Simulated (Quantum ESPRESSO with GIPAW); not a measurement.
# From a shielding tensor to span, skew and asymmetry: 13C in CaZnC2O6

A GIPAW calculation (PBEsol, plane-wave PAW, Quantum ESPRESSO with GIPAW in a patched development version; no macroscopic shape term) gives this shielding tensor, in ppm and Cartesian axes, for one C site of CaZnC2O6 (atom 9; CO3; site symmetry 3):

```
    -29.64       -2.45        0.00
      2.45      -29.64        0.00
      0.00        0.00       38.45
```

The cell is the R-3 form of a database entry, atoms relaxed, static and at 0 K.

To turn shieldings into shifts, lines fitted to measured solids are used. 13C: δ = (162.2 − σ), zero at TMS, fitted to 5 measured values, from C, Li2CO3, MgCO3, Na2CO3 and SiC, with a scatter of 0.85 ppm r.m.s., on σ without the shape term. Kinds of site that fitted badly were split off after the misses were seen, so the scatter is that of the points kept.

**Task.** Find the isotropic shielding, the principal values, span and skew, and the reduced anisotropy and asymmetry, and turn them into shifts.

1. The isotropic value is a third of the trace: (-29.64 − 29.64 + 38.45) / 3 = -6.9 ppm.

2. Line positions depend to first order on the symmetric part alone, (σ + σᵀ)/2. The antisymmetric part, at most 2.5 ppm here, drops out. Less the isotropic value, the symmetric part is

```
    -22.70        0.00        0.00
      0.00      -22.70        0.00
      0.00        0.00       45.39
```

3. For this traceless matrix D, let p = tr(D²)/6 = 515.1 and q = det(D)/2 = 11692. With φ = arccos(q / p^(3/2)) / 3 = 0.00°, the eigenvalues are 2√p cos(φ + 120°·m): 45.4, -22.7 and -22.7. So σ11 = -29.6, σ22 = -29.6 and σ33 = 38.5 ppm.

4. Span Ω = σ33 − σ11 = 68.1 ppm. Skew κ = 3(σ_iso − σ22)/Ω = 1.00.

5. In the Haeberlen order, zz is the value farthest from σ_iso (38.5), yy the nearest (-29.6). The reduced anisotropy is σ_zz − σ_iso = 45.4 ppm and η = (σ_yy − σ_xx)/(σ_zz − σ_iso) = 0.00. η = 0 and κ = ±1 follow from the axis through the site.

6. On the shift scale δ = (162.2 − σ): δ_iso = 169.2 ppm, δ11 = 191.9, δ22 = 191.9, δ33 = 123.8 ppm. From the shielding alone, a static powder pattern of a rigid site has its edges at δ11 and δ33 and its peak at δ22. The line's scatter, 0.85 ppm, is the least error to expect on δ_iso.

Wall times in the study that this comes from, which may hold more runs than are used here (PBEsol, CaZnC2O6, 10 atoms, k-mesh 5×5×5, cutoff 55 Ry), all on 4 MPI ranks of Arm Neoverse V1, shared host:

| program | run | wall time |
| --- | --- | --- |
| Quantum ESPRESSO's pw.x | SCF | 4.1 min |
| Quantum ESPRESSO's gipaw.x | NMR shieldings | 27 min |

Each time is that of one step. Some steps read the files of earlier runs, which need not all be listed here.

[Banner, clock, file and message-heading lines were taken out of the pw.x and gipaw.x logs.]

[Logs are printed without paths, hosts, clocks, repeated set-up lines and the standing remarks that a program may print on its own settings, such as how far it seeks lower states.]

[Hosts, paths, dates, database ids (printed as entryN), source tags and the programs' standing remarks are cut or masked in the printed files.]

[This study's Quantum ESPRESSO runs used a patched development version (8.0dev).]
